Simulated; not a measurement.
# Sr_i (6-fold void) in SrAl2S4 (Cccm), charge 0

Aim: the structure, spin and electronic states of Sr_i (6-fold void) in SrAl2S4 (Cccm) with charge 0. The model is a cell of 56 host atoms with 1 Sr put in.

Method: plane-wave PAW DFT, PBEsol and LDA; relaxation and single points of a defect supercell.

Most raw output is cut from this account.

### Step 1. Set-up

The cell holds 57 atoms: 9 Sr, 16 Al and 32 S. Its edges and angles: a = 14.695 Å, b = 11.978 Å, c = 11.937 Å, α = 75.8°, β = 52.2°, γ = 52.0°. It derives from SrAl2S4 (space group Cccm). Nearest the centre at fractional (0.111, 0.111, 0.889): Sr57 at 0.00 Å, S30 at 2.94 Å, S27 at 2.94 Å, Sr3 at 2.97 Å, Sr2 at 2.97 Å, S46 at 3.04 Å, S45 at 3.04 Å, S44 at 3.21 Å.

Known beforehand: the electronic dielectric constant, (5.15, 4.65, 4.64), and the static one, (9.32, 8.46, 7.92), from a response run on this crystal (DFPT, PBEsol) at that run's own cell.

The cell's shortest repeat is 11.8 Å.

### Step 2. Relaxing the atoms, PBEsol

Each atom starts 0.05 Å or so off its site in a random direction: a symmetric start keeps its symmetry, and would miss off-centre moves and Jahn–Teller distortions. Forces are taken at one point at (¼, ¼, ¼).

The input, q0.relax/input.yaml:

```yaml
crystal:
  lattice:
    - [0.0, 10.36681709, 10.41477452]
    - [5.91708563, 0.0, 10.41477452]
    - [5.91708563, 10.36681709, 0.0]
  atoms:
    - { symbol: Sr, position: [0.375, 0.875, 0.125] }
    - { symbol: Sr, position: [0.375, 0.875, 0.625] }
    - { symbol: Sr, position: [0.875, 0.375, 0.125] }
    - { symbol: Sr, position: [0.875, 0.375, 0.625] }
    - { symbol: Sr, position: [0.125, 0.625, 0.375] }
    - { symbol: Sr, position: [0.125, 0.625, 0.875] }
    - { symbol: Sr, position: [0.625, 0.125, 0.375] }
    - { symbol: Sr, position: [0.625, 0.125, 0.875] }
    - { symbol: Al, position: [0.11860939, 0.88139061, 0.11981368] }
    - { symbol: Al, position: [0.11860939, 0.88139061, 0.61981368] }
    - { symbol: Al, position: [0.61860939, 0.38139061, 0.11981368] }
    - { symbol: Al, position: [0.61860939, 0.38139061, 0.61981368] }
    - { symbol: Al, position: [0.38139061, 0.61860939, 0.38018632] }
    - { symbol: Al, position: [0.38139061, 0.61860939, 0.88018632] }
    - { symbol: Al, position: [0.88139061, 0.11860939, 0.38018632] }
    - { symbol: Al, position: [0.88139061, 0.11860939, 0.88018632] }
    - { symbol: Al, position: [0.36981368, 0.13018632, 0.36860939] }
    - { symbol: Al, position: [0.36981368, 0.13018632, 0.86860939] }
    - { symbol: Al, position: [0.86981368, 0.63018632, 0.36860939] }
    - { symbol: Al, position: [0.86981368, 0.63018632, 0.86860939] }
    - { symbol: Al, position: [0.13018632, 0.36981368, 0.13139061] }
    - { symbol: Al, position: [0.13018632, 0.36981368, 0.63139061] }
    - { symbol: Al, position: [0.63018632, 0.86981368, 0.13139061] }
    - { symbol: Al, position: [0.63018632, 0.86981368, 0.63139061] }
    - { symbol: S, position: [0.32363615, 0.67636385, 0.09106717] }
    - { symbol: S, position: [0.32363615, 0.67636385, 0.59106717] }
    - { symbol: S, position: [0.82363615, 0.17636385, 0.09106717] }
    - { symbol: S, position: [0.82363615, 0.17636385, 0.59106717] }
    - { symbol: S, position: [0.17636385, 0.82363615, 0.40893283] }
    - { symbol: S, position: [0.17636385, 0.82363615, 0.90893283] }
    - { symbol: S, position: [0.67636385, 0.32363615, 0.40893283] }
    - { symbol: S, position: [0.67636385, 0.32363615, 0.90893283] }
    - { symbol: S, position: [0.34106717, 0.15893283, 0.07363615] }
    - { symbol: S, position: [0.34106717, 0.15893283, 0.57363615] }
    - { symbol: S, position: [0.84106717, 0.65893283, 0.07363615] }
    - { symbol: S, position: [0.84106717, 0.65893283, 0.57363615] }
    - { symbol: S, position: [0.15893283, 0.34106717, 0.42636385] }
    - { symbol: S, position: [0.15893283, 0.34106717, 0.92636385] }
    - { symbol: S, position: [0.65893283, 0.84106717, 0.42636385] }
    - { symbol: S, position: [0.65893283, 0.84106717, 0.92636385] }
    - { symbol: S, position: [0.41743096, 0.91743096, 0.33256904] }
    - { symbol: S, position: [0.41743096, 0.91743096, 0.83256904] }
    - { symbol: S, position: [0.91743096, 0.41743096, 0.33256904] }
    - { symbol: S, position: [0.91743096, 0.41743096, 0.83256904] }
    - { symbol: S, position: [0.08256904, 0.08256904, 0.16743096] }
    - { symbol: S, position: [0.08256904, 0.08256904, 0.66743096] }
    - { symbol: S, position: [0.58256904, 0.58256904, 0.16743096] }
    - { symbol: S, position: [0.58256904, 0.58256904, 0.66743096] }
    - { symbol: S, position: [0.08256904, 0.58256904, 0.16743096] }
    - { symbol: S, position: [0.08256904, 0.58256904, 0.66743096] }
    - { symbol: S, position: [0.58256904, 0.08256904, 0.16743096] }
    - { symbol: S, position: [0.58256904, 0.08256904, 0.66743096] }
    - { symbol: S, position: [0.41743096, 0.41743096, 0.33256904] }
    - { symbol: S, position: [0.41743096, 0.41743096, 0.83256904] }
    - { symbol: S, position: [0.91743096, 0.91743096, 0.33256904] }
    - { symbol: S, position: [0.91743096, 0.91743096, 0.83256904] }
    - { symbol: Sr, position: [0.110877, 0.110877, 0.889123] }
  host:
    repeats: [1, 1, 1]
    atoms:
      - { symbol: Sr, position: [0.375, 0.875, 0.125] }
      - { symbol: Sr, position: [0.375, 0.875, 0.625] }
      # ... 54 more atoms of the perfect host
basis:
  ecutwfc: 420
  xc_grid: 2
hamiltonian:
  xc: pbesol
kpoints:
  mp_grid: { grid: [1, 1, 1], shift: [0.25, 0.25, 0.25] }
scf:
  occupations: { method: fixed }
  max_iter: 60
output:
  forces: true
  charged_corrections:
    epsilon: [5.15, 4.65, 4.64]
    static_epsilon: [9.32, 8.46, 7.92]
    defect_position: [0.110877, 0.110877, 0.889123]
relax:
  f_tol: 0.02
  max_steps: 80
  random_displacement: { amplitude: 0.05, seed: 4939 }
checkpoint:
  write: "../q0.relax.run"
  compress: false
  write_wavefunctions: true
  write_every: 100000
```

Started as:

```
$ dft run input.yaml --threads 4 --pin off --max-ram 7536MiB --backend cpu --events-out ev --progress --plain --runs-dir out
```

It took 88 s on 4 threads of Arm Neoverse V1, shared host; peak memory 1.9 GiB; 5.6 min of CPU time.

Relaxation path:

```
step  energy less that of the first step (eV)  largest force component (eV/Å)
   1                                   0.0000                          2.5298
   2                                  -1.2029                          1.1833
   3                                  -1.8690                          0.4376
   4                                  -1.9898                          0.2427
   5                                  -2.0452                          0.0613
   6                                  -2.0538                          0.0217
   7                                  -2.0538                          0.0231
   8                                  -2.0550                          0.0044
```

The atoms that moved most (Å, from the sites as typed, ahead of the random displacement, the mean shift of all atoms taken out):

```
atom      dx      dy      dz  length
 Sr3   0.605  -0.021  -0.017   0.606
 Sr2  -0.601   0.006   0.015   0.601
Sr57   0.002   0.014   0.279   0.279
 S31   0.073   0.003  -0.103   0.126
 S39  -0.065   0.010   0.101   0.120
 S47   0.054  -0.100  -0.006   0.114
 S34  -0.032  -0.027  -0.104   0.112
 S26  -0.061  -0.005  -0.091   0.110
```

The largest force component ends at 0.0044 eV/Å, within the tolerance of 0.02 eV/Å. The energy fell by 2.05 eV, counted from the randomly displaced start.

Neighbours of Sr57 at the end:

```
atom  distance (Å)
 S45         3.053
 S42         3.072
 S46         3.076
 S44         3.088
 S30         3.102
 S38         3.110
 S27         3.127
 S34         3.130
```

### Step 3. Single point on the relaxed structure

The relaxed structure is kept and the sampling changed to a 2×2×2 shifted mesh. This run also reports how far each state near the gap is spread.

The sampling is now a 2×2×2 shifted mesh.

The input, q0.point/input.yaml:

```yaml
crystal:
  checkpoint: "../q0.relax.run"
  host: checkpoint
basis:
  ecutwfc: 420
  xc_grid: 2
hamiltonian:
  xc: pbesol
kpoints:
  mp_grid: { grid: [2, 2, 2], shift: [0.5, 0.5, 0.5] }
scf:
  occupations: { method: fermi_dirac, width: 0.01 }
  max_iter: 60
output:
  forces: true
  eigenvalues: true
  charged_corrections:
    epsilon: [5.15, 4.65, 4.64]
    static_epsilon: [9.32, 8.46, 7.92]
    defect_position: [0.110877, 0.110877, 0.889123]
  eigenstates: { localisation: true }
  populations: true
  band_densities: [{ bands: [v1, v1] }, { bands: [c1, c1] }]
  write_density: true
  write_potential: true
  volumetric_format: npy
  elf: true
checkpoint:
  read: "../q0.relax.run"
  write: "../q0.point.run"
  compress: false
  write_wavefunctions: false
  write_every: 100000
```

Wall time 95 s (4 threads); peak memory 4.9 GiB; 6.1 min of CPU time.

Under PBEsol at a 2×2×2 shifted mesh the largest force component on this structure is 0.08 eV/Å.

From eigenstates.tsv, first k-point; energies on the run's zero. The participation number counts the atoms that a state is spread over, of 57; bands count from 0.

```
spin  band  energy (eV)  occupation  participation  largest share on  share
both   159        4.460        2.00           36.6               S46   0.04
both   160        4.520        2.00           36.0               S36   0.05
both   161        4.552        2.00           33.8               S50   0.05
both   162        4.575        2.00           36.7               S54   0.04
both   163        4.590        2.00           37.6               S29   0.04
both   164        8.363        2.00           16.5               Sr3   0.13
both   165        8.681        0.00           40.0               Sr7   0.07
both   166        8.806        0.00           47.6              Al22   0.04
both   167        8.831        0.00           50.8               Sr5   0.04
both   168        8.849        0.00           48.1               Sr8   0.05
both   169        8.921        0.00           48.1               Sr5   0.06
```

Under PBEsol at the first k-point of a 2×2×2 shifted mesh, the highest filled state is spread over 17 of 57 atoms, and the lowest empty one, 0.32 eV above it, is spread over 40 of 57 atoms.

Löwdin populations of the atoms near the centre, and their excess over far atoms of the same element, which can also hold differences between inequivalent host sites (the log counts sites from 0):

```
atom  distance from the centre (Å)  electrons  excess
Sr57                          0.28      8.406   0.079
 S30                          2.88      6.583   0.021
 S27                          2.91      6.586   0.023
 S45                          2.99      6.588   0.025
 S46                          2.99      6.584   0.022
 S42                          3.17      6.587   0.025
 S44                          3.18      6.583   0.021
 S38                          3.34      6.582   0.019
```

Smooth density of the highest filled band in the ac plane at fractional y = 0.111, through the centre, with atoms of Sr and Al and S within 0.45 Å of it.

Ten steps, logarithmic in the rise over the least value, from '0' (0.00 × 1e-2 Å⁻³) to '9' (2.41 × 1e-2 Å⁻³), each cell a mean:
```
44444444444432112221111111112346666424554
56888887555543234432111222322235665424555
56899899865554223555322222233224565323555
55678568865555422455432222112112355543345
34333367543344443234321011221111235665422
23321367753123343322211111112211123456654
64432246775411233333444442111122212345666
77433134566531122223455444210012232124556
55523311344442122212244432100001244312345
44322321012222233211012232101111124431123
22211122110012344321000123333333321232112
12211111111123455421000123444445443112100
01111111111123444321111113444555654321000
00112211112222333321113431344455654222100
00112222233443112321001344223344553111210
00011222334455521221000122122122333211231
20001222333456664321000012222100112234443
43101112233345565542011112332100011233445
55421011122334444443112321233210011222234
23443110001233333332112322233332111221111
12223321110122211111113431123444432221101
23322332222233321100001332113455554333111
23331123333334444321111111113455665344311
12331123333322333432111111112456665324432
```
Columns run along a (14.7 Å), rows up along c (11.9 Å). Atoms in or near the plane, at fractional coordinates: Sr at (0.62, 0.37), Sr at (0.63, 0.87), Al at (0.87, 0.38), Al at (0.87, 0.88), Al at (0.36, 0.37), Al at (0.37, 0.87), S at (0.34, 0.08), S at (0.34, 0.57), S at (0.08, 0.17), S at (0.08, 0.67), S at (0.58, 0.17), S at (0.58, 0.66), Sr at (0.12, 0.88).

Smooth density of the lowest empty band in the ac plane at fractional y = 0.111, through the centre, with atoms of Sr and Al and S within 0.45 Å of it.

Ten steps, logarithmic in the rise over the least value, from '0' (0.18 × 1e-3 Å⁻³) to '9' (8.38 × 1e-3 Å⁻³), each cell a mean:
```
89866888887777642211356546665556777777777
78997998877777655431135776776555677678877
67898477766666655675422465565333566557887
65567647776678875677532234145322345545677
44567877887778998887641245535654445666555
44567776577778889887631024432455555566654
66677666435677777776444543332024455555555
57665555542356665553246664222100244444443
26898534455444444332135664112222223444320
24799853345677554433222444433443344576543
45678875445567787653332123555554433478765
56667765556665578754333334566666544446666
56666665556887666654334556666777666676545
45666666556888777765456778987777765689864
34566766554688767887656887898766776668986
43466777654578766787655676467765667767998
52466777765457887666654344577544456778898
45777777776545688764344323567654334566777
66999777777654567776555555556666542334455
77899865566776445666676566555566664223445
67766643334567632445556533444345777544555
55445433332346643233333454332222467666666
65236776665555666543320145543332224457777
87536788777766556543443135555455555446778
```
Columns run along a (14.7 Å), rows up along c (11.9 Å). Atoms in or near the plane, at fractional coordinates: Sr at (0.62, 0.37), Sr at (0.63, 0.87), Al at (0.87, 0.38), Al at (0.87, 0.88), Al at (0.36, 0.37), Al at (0.37, 0.87), S at (0.34, 0.08), S at (0.34, 0.57), S at (0.08, 0.17), S at (0.08, 0.67), S at (0.58, 0.17), S at (0.58, 0.66), Sr at (0.12, 0.88).

ELF in the ac plane at fractional y = 0.111, through the centre, with atoms of Sr and Al and S within 0.45 Å of it. It is the smooth field of the valence electrons, not physical close to the nuclei.

Ten even steps from '0' (0.00) to '9' (0.90), each cell a mean:
```
02677410001124799987214775200001224799863
03898884001221147875215998861002220136652
01696269501233000233102883487201231000232
31168558830134200034310387469610122100255
87423789850012321268875226999820011212699
99973135520000112479999852356510000012589
97689610001332100258987898310013442100268
87458961015788641025884269941037998630037
79988984116899997301588669983037999996203
26999996103798789841158999984115899899720
01478874101589758984002578874102589889972
10023431000268988997100112331001369999985
20000000001125899986214775200001125899875
10000000001221258764116999851012210147753
00000000001232001332103884586101231000221
21000000000133100144210487479600122000254
86421000000012310378875227999820011112699
99875200000000112589999852367510000012699
97799620024542101268986898300002332001379
86269961026898741026883279840026888620147
89768984015899998412688669972026999985114
37999995103799889951158999984014799999610
01367874101479857995102578863002589999851
00111221000147988997201112321001368999872
```
Columns run along a (14.7 Å), rows up along c (11.9 Å). Atoms in or near the plane, at fractional coordinates: Sr at (0.62, 0.37), Sr at (0.63, 0.87), Al at (0.87, 0.38), Al at (0.87, 0.88), Al at (0.36, 0.37), Al at (0.37, 0.87), S at (0.34, 0.08), S at (0.34, 0.57), S at (0.08, 0.17), S at (0.08, 0.67), S at (0.58, 0.17), S at (0.58, 0.66), Sr at (0.12, 0.88).

### Step 4. Single point, LDA

LDA on the same structure is run to see how far the result rests on the functional, though not on the errors that semilocal functionals share; the sampling changes too, to one point at (¼, ¼, ¼), so differences hold both changes. This run also reports how far each state near the gap is spread.

The sampling is now one point at (¼, ¼, ¼).

q0.lda/input.yaml, as its differences from q0.point/input.yaml of step 3:

```diff
@@ -7,5 +7,5 @@
 hamiltonian:
-  xc: pbesol
+  xc: lda
 kpoints:
-  mp_grid: { grid: [2, 2, 2], shift: [0.5, 0.5, 0.5] }
+  mp_grid: { grid: [1, 1, 1], shift: [0.25, 0.25, 0.25] }
 scf:
@@ -26,6 +26,4 @@
   volumetric_format: npy
-  elf: true
 checkpoint:
-  read: "../q0.relax.run"
-  write: "../q0.point.run"
+  write: "../q0.lda.run"
   compress: false
```

Elapsed: 24 s, on 4 threads; peak memory 1.7 GiB.

Under LDA at one point at (¼, ¼, ¼) the largest force component on this structure is 0.14 eV/Å, so it isn't at rest in these settings.

Under LDA at one point at (¼, ¼, ¼), the highest filled state is spread over 16 of 57 atoms, and the lowest empty one, 0.27 eV above it, is spread over 36 of 57 atoms.

Smooth density of the highest filled band in the ac plane at fractional y = 0.111, through the centre, with atoms of Sr and Al and S within 0.45 Å of it.

Values in units of 1e-2 Å⁻³, 13 rows by 16 columns, each cell a mean:
```
0.3 0.5 0.6 0.2 0.1 0.0 0.1 0.1 0.1 0.1 0.0 0.1 0.5 0.4 0.1 0.2
0.4 1.5 1.3 0.7 0.2 0.1 0.3 0.5 0.1 0.1 0.1 0.1 0.3 0.4 0.1 0.2
0.2 0.2 0.3 0.3 0.1 0.0 0.0 0.3 0.1 0.0 0.0 0.1 0.1 0.4 0.5 0.1
0.2 0.1 0.2 0.6 0.2 0.0 0.0 0.1 0.3 0.2 0.0 0.0 0.0 0.1 0.3 0.4
0.4 0.1 0.0 0.2 0.2 0.0 0.0 0.1 0.4 0.3 0.1 0.0 0.0 0.1 0.1 0.2
0.1 0.0 0.0 0.0 0.0 0.1 0.2 0.0 0.0 0.0 0.1 0.1 0.1 0.1 0.1 0.0
0.0 0.1 0.0 0.0 0.0 0.2 0.2 0.1 0.0 0.1 0.3 0.4 0.5 0.2 0.0 0.0
0.0 0.1 0.1 0.1 0.1 0.1 0.1 0.0 0.0 0.2 0.1 0.3 0.5 0.2 0.0 0.0
0.0 0.1 0.1 0.2 0.3 0.4 0.1 0.0 0.0 0.1 0.1 0.0 0.1 0.1 0.1 0.1
0.2 0.0 0.1 0.1 0.2 0.4 0.4 0.1 0.0 0.0 0.1 0.0 0.0 0.0 0.1 0.3
0.2 0.0 0.0 0.0 0.1 0.2 0.1 0.1 0.1 0.1 0.1 0.1 0.0 0.0 0.0 0.1
0.0 0.0 0.0 0.0 0.1 0.2 0.0 0.0 0.0 0.1 0.0 0.2 0.3 0.1 0.0 0.0
0.1 0.1 0.0 0.1 0.1 0.3 0.2 0.1 0.0 0.0 0.0 0.2 0.4 0.2 0.1 0.0
```
Columns run along a (14.7 Å), rows up along c (11.9 Å). Atoms in or near the plane, at fractional coordinates: Sr at (0.62, 0.37), Sr at (0.63, 0.87), Al at (0.87, 0.38), Al at (0.87, 0.88), Al at (0.36, 0.37), Al at (0.37, 0.87), S at (0.34, 0.08), S at (0.34, 0.57), S at (0.08, 0.17), S at (0.08, 0.67), S at (0.58, 0.17), S at (0.58, 0.66), Sr at (0.12, 0.88).

From the caveats of place-levels on the PBEsol run of this state at a 2×2×2 shifted mesh, each cut to its opening words:

- charge 0: its displacements don't fall off away from the defect: farther atoms stand 0.072 Å off the host's places

### Step 5. Results

| Quantity | Value |
| --- | --- |
| charge | 0 |
| total moment | none, the run has no spin polarisation |
| energy gained in the first finished relaxation of this state as set up | 2.05 eV, from the start as set up |
| largest displacement from the places given at the start (PBEsol) | 0.61 Å |
| neighbours of Sr57 (PBEsol) | S 3.05, S 3.07, S 3.08, S 3.09, S 3.10, S 3.11, S 3.13, S 3.13 Å |
| highest filled state at the first k-point (PBEsol, 2×2×2 shifted mesh) | spread over 17 of 57 atoms |
| lowest empty state at the first k-point (PBEsol, 2×2×2 shifted mesh) | 0.32 eV above it, spread over 40 of 57 atoms |
| highest filled state at the first k-point (LDA, one point at (¼, ¼, ¼)) | spread over 16 of 57 atoms |
| lowest empty state at the first k-point (LDA, one point at (¼, ¼, ¼)) | 0.27 eV above it, spread over 36 of 57 atoms |

At charge 0 the cell relaxes by 2.05 eV from its start (a figure that depends in part on that start) in its first finished relaxation; after the last one (PBEsol) atoms stand up to 0.61 Å from the places given at the start; at the first k-point (PBEsol, 2×2×2 shifted mesh) the highest filled state is spread over 17 of 57 atoms and the lowest empty one lies 0.32 eV above it. place-levels (PBEsol) holds charge 0 at 0 μB (lowest) and 2 μB (0.13 eV over the lowest), and puts (+1/0) at 3.61 eV and (0/−1) at 3.84 eV (with band filling) above the valence top, with a gap of 3.80 eV. The energy fell by 2.055 eV from the randomly displaced start; against the sites as typed, Sr3 ends farthest off, by 0.61 Å, once the mean shift is taken out. Keep in mind (PBEsol results): PBEsol makes the gap too small and tends to spread out bound carriers.

[Logs are printed without paths, hosts, clocks, repeated set-up lines and the standing remarks that a program may print on its own settings, such as how far it seeks lower states.]

[Hosts, paths, dates, database ids (printed as entryN), source tags and the programs' standing remarks are cut or masked in the printed files.]

[A defect's name tells the site on which it was built; relaxed atoms can leave that site.]

[For some hosts the program warned that the k-mesh of the response run may be too coarse for force constants and the static dielectric constant; such warnings are not shown here.]
